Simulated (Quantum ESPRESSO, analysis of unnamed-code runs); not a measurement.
Entries from a set of simulations; values are calculated unless marked as measured.

```
! title: Vibrations at O_P in AlP (F-43m) from displaced atoms (Quantum ESPRESSO)
! method: Quantum ESPRESSO plane-wave DFT, PBE, GBRV 1.5 PBE potentials; relaxation of all atoms of a defect supercell at fixed charge in a uniform background (and 2 further levels or steps)
! program: Quantum ESPRESSO 7.5 and analysis of the unnamed code runs 0.2.0
! settings of one run: cutoff 612.256 eV, 73 bands, valence P: 5.0, O: 6.0, Al: 3.0 e, potential kinds P: us, O: us, Al: us
! cost: 25 runs, 36 min in all on 4 MPI ranks of Arm Neoverse V2, shared host (the runs of this entry)
! notes: The program’s warnings: negative rho. Limits: harmonic modes at zero temperature, one cell at the zone centre, and PBE’s own bond lengths, which move frequencies by a few per cent; hydrogen in a bridge or a short hydrogen bond is strongly anharmonic, and modes on the outer displaced atoms depend on the cut.
! atoms displaced: 4
! highest modes: 411, 409, 364, 334 cm⁻¹
! highest mode lies on: O23, share 0.75
CELL_PARAMETERS angstrom
-5.50575 5.50575 -5.50575
5.50575 5.50575 5.50575
5.50575 -5.50575 -5.50575
ATOMIC_POSITIONS crystal
Al 0.99571 0.99737 0.99574
Al 0.00273 0.25350 0.75640
Al 0.03633 0.51095 0.50031
Al 0.00086 0.74733 0.24972
Al 0.25168 0.99820 0.75125
Al 0.25181 0.21574 0.50089
Al 0.25122 0.51059 0.28528
Al 0.25164 0.74568 0.00028
Al 0.50239 0.99779 0.50043
Al 0.50746 0.25330 0.25172
Al 0.50048 0.50235 0.00568
Al 0.46656 0.72580 0.71553
Al 0.74710 0.99752 0.24472
Al 0.75178 0.24582 0.00081
Al 0.75641 0.50211 0.74945
Al 0.75147 0.74563 0.50072
P 0.99706 0.99532 0.24580
P 0.00989 0.25818 0.01466
P 0.00749 0.49994 0.74188
P 0.00350 0.74836 0.50048
P 0.25163 0.99870 0.00241
P 0.25171 0.25022 0.75573
O 0.25148 0.55719 0.50037
P 0.25148 0.74800 0.25225
P 0.49975 0.99623 0.74864
P 0.50657 0.24989 0.50061
P 0.49298 0.49990 0.25669
P 0.49589 0.74411 0.98632
P 0.75373 0.99865 0.50056
P 0.76589 0.25829 0.25905
P 0.74956 0.49670 0.99864
P 0.73727 0.74387 0.74484
```

[Logs are printed without paths, hosts, clocks, repeated set-up lines and the standing remarks that a program may print on its own settings, such as how far it seeks lower states.]

[Hosts, paths, dates, database ids (printed as entryN), source tags and the programs' standing remarks are cut or masked in the printed files.]
